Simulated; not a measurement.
Entries from a set of simulations; values are calculated unless marked as measured.

## CsGeCl3 (R3m): band gap by G0W0 on HSE06

Symmetry: R3m, No. 160, trigonal system. The conventional cell has a = 7.694 Å, b = 7.694 Å, c = 9.535 Å, α = 90.00°, β = 90.00°, γ = 120.00°. Cs has 12 Cl at 3.86 to 3.90 Å nearest. Nearest to Ge lie 3 Cl at 2.37 Å. Nearest to Cl lie 2 Ge at 2.37 to 3.10 Å and 4 Cs at 3.86 to 3.90 Å. Farther neighbours and most contacts between anions are not listed.

| Property | Result |
| --- | --- |
| method | G0W0 on HSE06, plane waves, PAW (and 1 further level or step) |
| program | unnamed code |
| settings of one run | cutoff 420 eV, 4×4×4 k-mesh, default PAW, empty bands 968, screening cutoff 190 eV, screening contour deformation, QP bands (v2, c2) |
| cost | 2 runs, 2.9 min in all on 1 × NVIDIA H100 80GB HBM3 (shared by 3 runs) with 3 threads of AMD EPYC 7R13 (Zen 3), shared host (the runs of this entry) |
| notes | In doubt: masses and optical values from hybrid runs of this build are listed as unsure (in some of the runs), which bears on the screening that GW takes from such a start. The cell and positions are those that the Materials Project relaxed with its own functionals (PBE, PBE+U or r2SCAN), kept fixed. Limits: no spin-orbit coupling. Two runs of this series at another level, not shown as steps, test spin-orbit coupling. PBE+SOC against PBE: 2.010 − 2.104 = −0.094 eV. Mesh, set of files and cutoff are the same, but the valence top lies at another k point, so this need not be the shift of one pair of states. The spin-orbit run sees mesh and listed points alone, so its gap is an upper bound: the coupling can move an edge off these points, the more so as this crystal has no centre of inversion, and the change over the zone, its sign included where it is small, is not known. |
| HSE06 gap over mesh and listed points | 2.852 eV, direct, at k = (0.500, 0.500, 0.500) |
| G0W0@HSE06 gap over 6 of 13 irreducible mesh points | 4.044 eV, direct, at k = (-0.500, -0.500, -0.500) |
| GW settings | 4×4×4 mesh, 968 empty bands, screening to 190 eV |
| known limits | finite bands, screening cutoff and k mesh; no spin-orbit coupling in G0W0 |

Over 6 of 13 irreducible mesh points the G0W0 gap is 4.044 eV, direct, at k = (-0.500, -0.500, -0.500). The HSE06 gap of this run on the mesh is 2.852 eV. The two states that bound the G0W0 gap lie that far apart at the start, so the correction of the gap is 4.044 − 2.852 = +1.192 eV. The valence state moves by 2.535 − 3.361 = −0.826 eV and the conduction state by 6.579 − 6.213 = +0.366 eV, on the run's own scale; how far single levels stand from their limit in bands is not shown.

[Runs of the session that timed out or met a known fault of the program may be left out.]

[Cells called generated may have been cut or substituted from an entry of the Crystallography Open Database or the Materials Project.]

[Hosts, paths, dates, database ids (printed as entryN), source tags and the programs' standing remarks are cut or masked in the printed files.]
